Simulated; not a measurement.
# ZnSe (F-43m): Zn_i (4-fold void), q = +2, part 2 of 2

How does the lattice of ZnSe (F-43m) respond to Zn_i (4-fold void) at charge +2, and which states lie at the filling edge? The model is a cell of 54 host atoms with 1 Zn put in.

Plane-wave PAW DFT, r2SCAN; relaxation and single points of a defect supercell at fixed charge in a uniform background.

So far: Starting point; Relaxation, r2SCAN.

## (3) Single point

Level of this step: plane-wave PAW DFT, r2SCAN; single point of a charged defect supercell on the structure relaxed with r2SCAN; PAW set soft_1.

Defect states can disperse in a cell of this size, so the energy is taken again at a 2×2×2 shifted mesh, on the relaxed structure. This run also reports how far each state near the gap is spread.

The sampling is now a 2×2×2 shifted mesh.

qp2.point/input.yaml

```yaml
crystal:
  checkpoint: "../qp2.relax.run"
  host: checkpoint
total_charge: 2
basis:
  ecutwfc: 500
  xc_grid: 2
hamiltonian:
  xc: r2scan
  pseudopotentials: { kind: paw, paw: { folder: soft_1 } }
kpoints:
  mp_grid: { grid: [2, 2, 2], shift: [0.5, 0.5, 0.5] }
scf:
  occupations: { method: fermi_dirac, width: 0.01 }
  max_iter: 60
output:
  forces: true
  eigenvalues: true
  charged_corrections:
    epsilon: 7.48
    static_epsilon: 10.54
    defect_position: [0.166667, 0.833333, 0.833333]
  eigenstates: { localisation: true }
  populations: true
checkpoint:
  read: "../qp2.relax.run"
  write: "../qp2.point.run"
  compress: false
  write_wavefunctions: false
  write_every: 100000
```

Command:

```bash
> dft run input.yaml --threads 5 --pin off --max-ram 37683MiB --backend cuda --events-out ev --progress --plain --runs-dir out
```

Numbers of over 12 decimals in the logs are rounded to 6 here.

Output:

```text
[...]
crystal.checkpoint: the structure is that of <dir>, a `relax` run, at its step 6: its result, under r2scan at a charge of 2 e; 55 atoms read, 0 with a starting moment; crystal.structure_sha256 for this input is
[...]
GPU FFT provider: cuFFT
GPU libraries: cuBLAS 13.8.2, cuFFT 12.4.0, cuSOLVER 12.3.4
Crystal: 55 atoms, lattice volume = 1227.092 Å³
Basis set: ecut = 500 eV, 30923 PW (Γ), exchange–correlation on 180×180×180 points (8 copies of the dense FFT grid, shifted against one another)
Bands: 460, of which v1, the nominal top of the filled ones, is band 383 counted from 1 (382 counted from 0)
Symmetry: 1 space group operations
[...]
k-points: 4 of 8 (time reversal used)
[...]
Stability of the state it starts from, as read at its close in the unpolarized treatment: not read negative (Ritz values of 1 − χ₀K, real part plus size of imaginary part, from 0.96 to 1.1, by its mixing steps under no symmetry)
[...]
GPU buffer pool allocated for 729000 grid points (all kernels)
[...]
SCF iter   9: F=-241088.179265 eV  HF=-241088.179265 eV  |F-HF|=3.81e-9  |Δ(HF+E_count)|=   2.16e-8  Δρ=1.48e-6  dr2=1.89e-8  dr2_τ=2.46e-10  ethr=8.56e-12  ⟨swp⟩=4.0  Hψ=6449  notcnv=0
SCF 1 converged in 9 iterations: F = -241088.179265 eV  dr2 = 1.89e-8
[...]
SCF converged after 9 iterations
Free energy (F): -241088.179265 eV
[...]
Internal energy: -241088.179265 eV  (E = F + TS)
E sigma→0 (E₀):  -241088.179265 eV
Fermi energy:    7.396897 eV
[...]
--- Forces (eV/Å), atoms counted from 1 ---
  atom   1  Zn    -0.02085395    -0.02884035    -0.01934685
  atom   2  Se     0.01811507     0.02353351     0.02135680
  [... 2 atoms left out ...]
  atom   5  Zn    -0.04098600    -0.01151533    -0.04060868
  atom   6  Se     0.09641639    -0.04942601     0.09165212
  [... 6 atoms left out ...]
  atom  13  Zn    -0.03761523    -0.03407275    -0.01044149
  atom  14  Se     0.08902612     0.09083205    -0.04901781
  [... 3 atoms left out ...]
  atom  18  Se     0.00755139     0.01012861     0.00312415
  [... 4 atoms left out ...]
  atom  23  Zn    -0.01799992    -0.02892085    -0.01820058
  [... 11 atoms left out ...]
  atom  35  Zn    -0.01025945    -0.03096825    -0.03500311
  atom  36  Se    -0.05013078     0.09641435     0.08869163
  [... 18 atoms left out ...]
  atom  55  Zn    -0.00528329    -0.00612763    -0.00491464
  max |Σ_I F_I| component: 5.48e-4 eV/Å
--- Charged-cell corrections in eV (Makov–Payne, q = +2.000 e, ε = 7.480 of the electrons, 10.540 with the ions) ---
[...]
E_corr1          = +1.038710  (monopole, q²α_M/2εL)
  F Makov-Payne    = n/a  (the rows are of the electrons' constant alone; dft place-levels tells what screens the charge)
[...]
--- Band table (eV) ---
[...]
[... further k-points left out ...]
--- Löwdin populations: 55 sites ---
  site symbol       q [e]
     0     Zn     10.7150
     1     Se     17.0836
  [... 2 atoms left out ...]
     4     Zn     10.7147
     5     Se     17.1034
  [... 6 atoms left out ...]
    12     Zn     10.7150
    13     Se     17.1024
  [... 3 atoms left out ...]
    17     Se     17.1046
  [... 4 atoms left out ...]
    22     Zn     10.7147
  [... 11 atoms left out ...]
    34     Zn     10.7148
    35     Se     17.1028
  [... 18 atoms left out ...]
    54     Zn     10.7170
  spilling = 0.006553 (of n_electrons = 766.000000)
```

Run time: 12 s. Hardware: 1 × NVIDIA H100 80GB HBM3 with 5 threads of AMD EPYC 7R13 (Zen 3), shared host; peak memory 2.9 GiB.

The column dr2 measures how far the density is from self-consistency, as an energy; F and HF (Harris–Foulkes) agree once it is small.

Under r2SCAN at a 2×2×2 shifted mesh the largest force component on this structure is 0.10 eV/Å.

From eigenstates.tsv, first k-point; energies on the run's zero. The participation number counts the atoms that a state is spread over, of 55; bands count from 0.

```tsv
spin	band	energy (eV)	occupation	participation	largest share on	share
both	377	5.747	2.00	37.6	Se46	0.05
both	378	5.748	2.00	35.6	Se50	0.04
both	379	5.930	2.00	41.8	Se46	0.04
both	380	5.930	2.00	41.8	Se46	0.04
both	381	6.351	2.00	39.0	Se40	0.04
both	382	6.352	2.00	39.0	Se44	0.04
both	383	8.435	0.00	11.4	Zn55	0.20
both	384	8.912	0.00	48.8	Zn13	0.04
both	385	9.556	0.00	44.5	Zn17	0.06
both	386	9.713	0.00	46.9	Zn17	0.03
both	387	9.914	0.00	38.3	Zn15	0.06
```

Under r2SCAN at the first k-point of a 2×2×2 shifted mesh, the highest filled state is spread over 39 of 55 atoms, and the lowest empty one, 2.08 eV above it, is spread over 11 of 55 atoms.

Valence electrons by atom (Löwdin), nearest atoms first, with the excess over far atoms of the same element, which can also hold differences between inequivalent host sites (the log counts sites from 0):

```tsv
atom	distance from the centre (Å)	electrons	excess
Zn55	0.01	10.717	0.018
Se6	2.45	17.103	0.023
Se36	2.45	17.103	0.023
Se14	2.46	17.102	0.023
Se18	2.46	17.105	0.025
Zn35	2.98	10.715	0.015
Zn5	2.98	10.715	0.015
Zn13	2.98	10.715	0.016
```

From the caveats of place-levels on the r2SCAN run of this state at a 2×2×2 shifted mesh, each cut to its opening words:

- charge +2: it parts from the run at its places by a charge that spreads by about 1.7 Å along one vector (1.7 Å or more is wide), by its potential at epsilon 7.48, taken [...]
- charge +2: its alignment with the host at atomic sites is doubtful: the mean over the far sites moves by -0.1316 eV from their farther parts to their nearer, more than [...]

## (4) What came out

* charge: +2
* total moment: none, the run has no spin polarisation
* energy gained in the first finished relaxation of this state as set up: 1.15 eV, from the start as set up
* largest displacement from the places given at the start: 0.18 Å
* neighbours of Zn55: Se 2.45, Se 2.45, Se 2.45, Se 2.46, Zn 2.97, Zn 2.98, Zn 2.98, Zn 2.99, Zn 2.99, Zn 2.99 Å
* correction by place-levels, image charge and alignment (r2SCAN): 0.97 eV
* highest filled state at the first k-point: spread over 39 of 55 atoms
* lowest empty state at the first k-point: 2.08 eV above it, spread over 11 of 55 atoms

At charge +2 the cell relaxes by 1.15 eV from its start (a figure that depends in part on that start) in its first finished relaxation; after the last one (r2SCAN) atoms stand up to 0.18 Å from the places given at the start; at the first k-point the highest filled state is spread over 39 of 55 atoms and the lowest empty one lies 2.08 eV above it. place-levels (r2SCAN) holds charge +2 at 0 μB, and puts (+2/+1) at 1.79 eV above the valence top, with a gap of 1.86 eV. The energy fell by 1.150 eV from the randomly displaced start; against the sites as typed, Zn15 ends farthest off, by 0.18 Å, once the mean shift is taken out. Against a neutral run at the same places, place-levels reads the difference in charge as narrow (1.70 Å where it is widest against the cell, wide from 1.70 Å); the carrier so read can be that of either run. Limits: r2SCAN makes the gap too small and tends to spread out bound carriers.

[Logs are printed without paths, hosts, clocks, repeated set-up lines and the standing remarks that a program may print on its own settings, such as how far it seeks lower states.]

[Hosts, paths, dates, database ids (printed as entryN), source tags and the programs' standing remarks are cut or masked in the printed files.]

[A defect's name tells the site on which it was built; relaxed atoms can leave that site.]

[For some hosts the program warned that the k-mesh of the response run may be too coarse for force constants and the static dielectric constant; such warnings are not shown here.]
